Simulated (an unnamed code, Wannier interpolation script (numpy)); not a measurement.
**MgAu: Hall response under strain**

Aim: follow the Hall conductivities of MgAu as the cell is strained.

Main program and level: unnamed code; PBE, plane waves, spinors with spin–orbit coupling; Wannier interpolation.

Report form: the programs' logs are mostly left out.

The database entry behind the starting cell differs from later determinations by our own check (0.1 to 0.3 % short, probably kX units), so it need not match the best structure at ambient conditions.

## Step 1: Set-up

Symmetry: Pm-3m, No. 221, cubic system. The conventional cell has a = 3.259 Å, b = 3.259 Å, c = 3.259 Å, α = 90.00°, β = 90.00°, γ = 90.00°. Mg has 8 Au at 2.82 Å nearest. Nearest to Au lie 8 Mg at 2.82 Å. Farther neighbours are not listed.

Coordinates:

```cif
data_structure
_symmetry_space_group_name_H-M 'P 1'
_symmetry_Int_Tables_number 1
_cell_length_a 3.2590
_cell_length_b 3.2590
_cell_length_c 3.2590
_cell_angle_alpha 90.000
_cell_angle_beta 90.000
_cell_angle_gamma 90.000
_cell_volume 34.61
loop_
_atom_site_label
_atom_site_type_symbol
_atom_site_fract_x
_atom_site_fract_y
_atom_site_fract_z
_atom_site_occupancy
Mg1 Mg 0.50000 0.50000 0.50000 1
Au2 Au 0.00000 0.00000 0.00000 1
```

The cell is taken from the Crystallography Open Database. 

## Step 2: SCF on spinors, the unnamed code

Without spin–orbit coupling the spin Hall conductivity of a non-magnetic crystal vanishes, so the run uses two-component states. It also sets the energy scale for the windows of the Wannier step. A path through the zone is solved too, as a test for the model.

Contents of input.yaml:

```yaml
crystal:
  lattice:
    - [3.259, 0.0, 0.0]
    - [0.0, 3.259, 0.0]
    - [0.0, 0.0, 3.259]
  atoms:
    - { symbol: Mg, position: [0.5, 0.5, 0.5] }
    - { symbol: Au, position: [0.0, 0.0, 0.0] }
kpoints:
  mp_grid: { grid: [7, 7, 7] }
  band_path:
    path:
      - [0.0, 0.0, 0.0]
      - [0.0, 0.5, 0.0]
      - [0.5, 0.5, 0.0]
      - [0.0, 0.0, 0.0]
      - [0.5, 0.5, 0.5]
      - [0.0, 0.5, 0.0]
    npoints: 15
scf:
  occupations: { method: fermi_dirac, width: 0.05 }
  n_extra_bands: 15
  max_iter: 120
hamiltonian:
  xc: pbe
magnetization:
  noncollinear: true
  spin_orbit: true
output:
  write_bands: true
  eigenvalues: true
checkpoint:
  write: ck
```

Launch:

```
$ dft run input.yaml --threads 4 --pin off --max-ram 9216MiB --backend cpu --events-out ev --progress --plain --runs-dir out
```

The job ended after 4.7 s (4 threads of Intel Xeon Platinum 8488C (Sapphire Rapids), shared host; peak memory 0.48 GiB; 14 s of CPU time).

Read from the output:

```
Fermi energy : 14.44 eV
```

The run, held to time reversal, converged; its Fermi energy lies at 14.44 eV on this program's zero.

## Step 3: Overlaps and projections

The dense sums are done on a tight-binding model made from this coarse mesh. The frozen window covers the Fermi energy, where the model has to be best; the outer window reaches high to give the trial orbitals states to project on.

Trial orbitals: Mg 3s, Mg 3p, Au 6s, Au 6p and Au 5d (26 spinor functions). The windows are counted from the Fermi energy of the run before: outer to 37.2 eV above it, frozen to 3.0 eV.

input.yaml, the sections that differ from step 2:

```yaml
kpoints:
  mp_grid: { grid: [7, 7, 7] }
checkpoint:
  read: ck
output:
  wannier:
    kmesh: [4, 4, 4]
    projections:
      - { species: Mg, l: s, shell: 3 }
      - { species: Mg, l: p, shell: 3 }
      - { species: Au, l: s, shell: 6 }
      - { species: Au, l: p, shell: 6 }
      - { species: Au, l: d, shell: 5 }
    seedname: w
    disentanglement: { window: [5.1, 51.62], frozen_window: [5.1, 17.44] }
# crystal, scf, hamiltonian, magnetization: as in step 2
```

The job ended after 7 s (4 threads; peak memory 0.59 GiB).

The run warns that some states missed the solver's threshold; the test on the path below shows whether that reached the model.

The run wrote the overlaps, projections and energies for the next step.

## Step 4: Sums over the zone

The spin Berry curvature peaks sharply where spin–orbit coupling splits states near the Fermi energy, so the sum is repeated on finer meshes, and a temperature smooths the occupation step.

A script picks the subspace from the projections, lowers the spread by a short descent, and takes spin and orbital operators from the orthonormalised projections. Pairs of states closer than 0.02 eV are damped in the spin and orbital sums (the key broadening serves the optics alone). Meshes are rounded to multiples of the Wannier mesh, and the results are averaged over the point group, which imposes its zeros and equalities. The tops of the windows are set anew from the energies on the Wannier mesh. The key l_leaves_out drops the listed p shells from the orbital operator. 

Contents of berry.in:

```
seed = w
model = projections
fermi_energy = 14.43817
temperature = 300
threads = 4
electrons = 13
meshes = 32 32 32  64 64 64  96 96 96
reduce_mesh = true
outer_window = 5.1 50.89
frozen_window = 5.1 17.44
subspace_iterations = 15
spread_steps = 150
start = atomic
l_leaves_out = 2 4  # p shells of the metals
broadening = 0.1
bands_file = bands.tsv
path = 0 0 0  0 0.5 0  0.5 0.5 0  0 0 0  0.5 0.5 0.5  0 0.5 0
check_window = 1.5
```

Launch:

```
$ python berry.py berry.in
```

Run time: 32 s. Hardware: 4 threads; peak memory 0.26 GiB; 1.8 min of CPU time.

The model misses the run's bands near the Fermi energy by more than 50 meV r.m.s. or 400 meV, so its sums are not taken as properties.

This step gave:

| Item | Value |
| --- | --- |
| least singular value of the projections | 0.09156 |
| miss along the path near the Fermi energy, r.m.s. | 0.1282 eV |
| miss along the path near the Fermi energy, largest | 0.3498 eV |

## Step 5: The state with spin–orbit coupling, the unnamed code

The cell is changed (volume strain +0.030, counted from the unstrained cell), and the chain is run anew.

The cell differs from the one that the last finished run ended in (a 3.259 → 3.291 Å, b 3.259 → 3.291 Å, c 3.259 → 3.291 Å).

input.yaml, the sections that differ from step 3:

```yaml
crystal:
  lattice:
    - [3.29126943, 0.0, 0.0]
    - [0.0, 3.29126943, 0.0]
    - [0.0, 0.0, 3.29126943]
  atoms:
    - { symbol: Mg, position: [0.5, 0.5, 0.5] }
    - { symbol: Au, position: [0.0, 0.0, 0.0] }
kpoints:
  mp_grid: { grid: [6, 6, 6] }
  band_path:
    path:
      - [0.0, 0.0, 0.0]
      - [0.0, 0.5, 0.0]
      - [0.5, 0.5, 0.0]
      - [0.0, 0.0, 0.0]
      - [0.5, 0.5, 0.5]
      - [0.0, 0.5, 0.0]
    npoints: 15
output:
  write_bands: true
  eigenvalues: true
checkpoint:
  write: ck
# scf, hamiltonian, magnetization: as in step 3
```

Launch:

```
$ dft run input.yaml --threads 4 --pin off --max-ram 9216MiB --backend cpu --events-out ev --progress --plain --runs-dir out
```

Run time: 3.3 s. Hardware: 4 threads; peak memory 0.49 GiB.

Numbers from this step:

- Fermi energy: 13.87 eV

The run, held to time reversal, converged; its Fermi energy lies at 13.87 eV on this program's zero.

## Step 6: Overlaps and projections

The Wannier step is made anew for this run.

Trial orbitals: Mg 3s, Mg 3p, Au 6s, Au 6p and Au 5d (26 spinor functions). The windows are counted from the Fermi energy of the run before: outer to 36.5 eV above it, frozen to 3.0 eV.

input.yaml, the sections that differ from step 5:

```yaml
kpoints:
  mp_grid: { grid: [6, 6, 6] }
checkpoint:
  read: ck
output:
  wannier:
    kmesh: [4, 4, 4]
    projections:
      - { species: Mg, l: s, shell: 3 }
      - { species: Mg, l: p, shell: 3 }
      - { species: Au, l: s, shell: 6 }
      - { species: Au, l: p, shell: 6 }
      - { species: Au, l: d, shell: 5 }
    seedname: w
    disentanglement: { window: [4.78, 50.32], frozen_window: [4.78, 16.87] }
# crystal, scf, hamiltonian, magnetization: as in step 5
```

Elapsed: 6.8 s, on 4 threads; peak memory 0.59 GiB; 19 s of CPU time.

The run warns that some states missed the solver's threshold; the test on the path below shows whether that reached the model.

The run wrote the overlaps, projections and energies for the next step.

## Step 7: Berry-phase sums

The script again builds its own model from the overlaps and sums it.

Contents of berry.in:

```
seed = w
model = projections
fermi_energy = 13.86605
temperature = 300
threads = 4
electrons = 13
meshes = 28 28 28  64 64 64  96 96 96
reduce_mesh = true
outer_window = 4.78 49.56
frozen_window = 4.78 16.87
subspace_iterations = 15
spread_steps = 150
start = atomic
broadening = 0.1
bands_file = bands.tsv
path = 0 0 0  0 0.5 0  0.5 0.5 0  0 0 0  0.5 0.5 0.5  0 0.5 0
check_window = 1.5
```

Launch:

```
$ python berry.py berry.in
```

Run time: 27 s. Hardware: 4 threads; peak memory 0.26 GiB.

The model misses the run's bands near the Fermi energy by more than 50 meV r.m.s. or 400 meV, so its sums are not taken as properties.

Numbers from this step:

- least singular value of the projections: 0.09605
- miss along the path near the Fermi energy, r.m.s.: 0.1205 eV
- miss along the path near the Fermi energy, largest: 0.3283 eV

## Step 8: The state with spin–orbit coupling, the unnamed code

The cell is changed (volume strain +0.060, counted from the unstrained cell), and the chain is run anew.

The cell differs from the one that the last finished run ended in (a 3.291 → 3.323 Å, b 3.291 → 3.323 Å, c 3.291 → 3.323 Å).

input.yaml, the sections that differ from step 6:

```yaml
crystal:
  lattice:
    - [3.32291819, 0.0, 0.0]
    - [0.0, 3.32291819, 0.0]
    - [0.0, 0.0, 3.32291819]
  atoms:
    - { symbol: Mg, position: [0.5, 0.5, 0.5] }
    - { symbol: Au, position: [0.0, 0.0, 0.0] }
kpoints:
  mp_grid: { grid: [6, 6, 6] }
  band_path:
    path:
      - [0.0, 0.0, 0.0]
      - [0.0, 0.5, 0.0]
      - [0.5, 0.5, 0.0]
      - [0.0, 0.0, 0.0]
      - [0.5, 0.5, 0.5]
      - [0.0, 0.5, 0.0]
    npoints: 15
output:
  write_bands: true
  eigenvalues: true
checkpoint:
  write: ck
# scf, hamiltonian, magnetization: as in step 6
```

Launch:

```
$ dft run input.yaml --threads 4 --pin off --max-ram 9216MiB --backend cpu --events-out ev --progress --plain --runs-dir out
```

Elapsed: 3.3 s, on 4 threads; peak memory 0.49 GiB; 12 s of CPU time.

This step gave:

* Fermi energy: 13.37 eV

The run, held to time reversal, converged; its Fermi energy lies at 13.37 eV on this program's zero.

## Step 9: The Wannier set

Trial orbitals: Mg 3s, Mg 3p, Au 6s, Au 6p and Au 5d (26 spinor functions). The windows are counted from the Fermi energy of the run before: outer to 35.8 eV above it, frozen to 3.0 eV.

input.yaml, the sections that differ from step 8:

```yaml
kpoints:
  mp_grid: { grid: [6, 6, 6] }
checkpoint:
  read: ck
output:
  wannier:
    kmesh: [4, 4, 4]
    projections:
      - { species: Mg, l: s, shell: 3 }
      - { species: Mg, l: p, shell: 3 }
      - { species: Au, l: s, shell: 6 }
      - { species: Au, l: p, shell: 6 }
      - { species: Au, l: d, shell: 5 }
    seedname: w
    disentanglement: { window: [4.48, 49.13], frozen_window: [4.48, 16.37] }
# crystal, scf, hamiltonian, magnetization: as in step 8
```

Wall time 6.9 s (4 threads); peak memory 0.59 GiB.

The run warns that some states missed the solver's threshold; the test on the path below shows whether that reached the model.

The run wrote the overlaps, projections and energies for the next step.

## Step 10: Sums over the zone

Contents of berry.in:

```
seed = w
model = projections
fermi_energy = 13.36573
temperature = 300
threads = 4
electrons = 13
meshes = 28 28 28  64 64 64  96 96 96
reduce_mesh = true
outer_window = 4.48 48.30
frozen_window = 4.48 16.37
subspace_iterations = 15
spread_steps = 150
start = atomic
broadening = 0.2
bands_file = bands.tsv
path = 0 0 0  0 0.5 0  0.5 0.5 0  0 0 0  0.5 0.5 0.5  0 0.5 0
check_window = 1.5
```

Launch:

```
$ python berry.py berry.in
```

It took 27 s on 4 threads; peak memory 0.26 GiB; 93 s of CPU time.

The model misses the run's bands near the Fermi energy by more than 50 meV r.m.s. or 400 meV, so its sums are not taken as properties.

This step gave:

| Item | Value |
| --- | --- |
| least singular value of the projections | 0.1006 |
| miss along the path near the Fermi energy, r.m.s. | 0.1188 eV |
| miss along the path near the Fermi energy, largest | 0.3231 eV |

## Step 11: Outcome

| Property | Result |
| --- | --- |
| comparison | none obtained |

What this shows: Fewer than two runs gave values that stand (unstrained: the model missed its limits, volume strain +0.030: the model missed its limits and volume strain +0.060: the model missed its limits), so the series gives no comparison.

[Logs and program files are shortened in this print: banners, set-up blocks, solver, clock and traceback lines can be left out without a mark of their own.]

[Logs are printed without paths, hosts, clocks, repeated set-up lines and the standing remarks that a program may print on its own settings, such as how far it seeks lower states.]

[Hosts, paths, dates, database ids (printed as entryN), source tags and the programs' standing remarks are cut or masked in the printed files.]

[Where a cell is said to come from a database of computed structures, the database is the Materials Project.]

[Lattice constants of own cells that a recipe calls measured were typed without a cited source.]
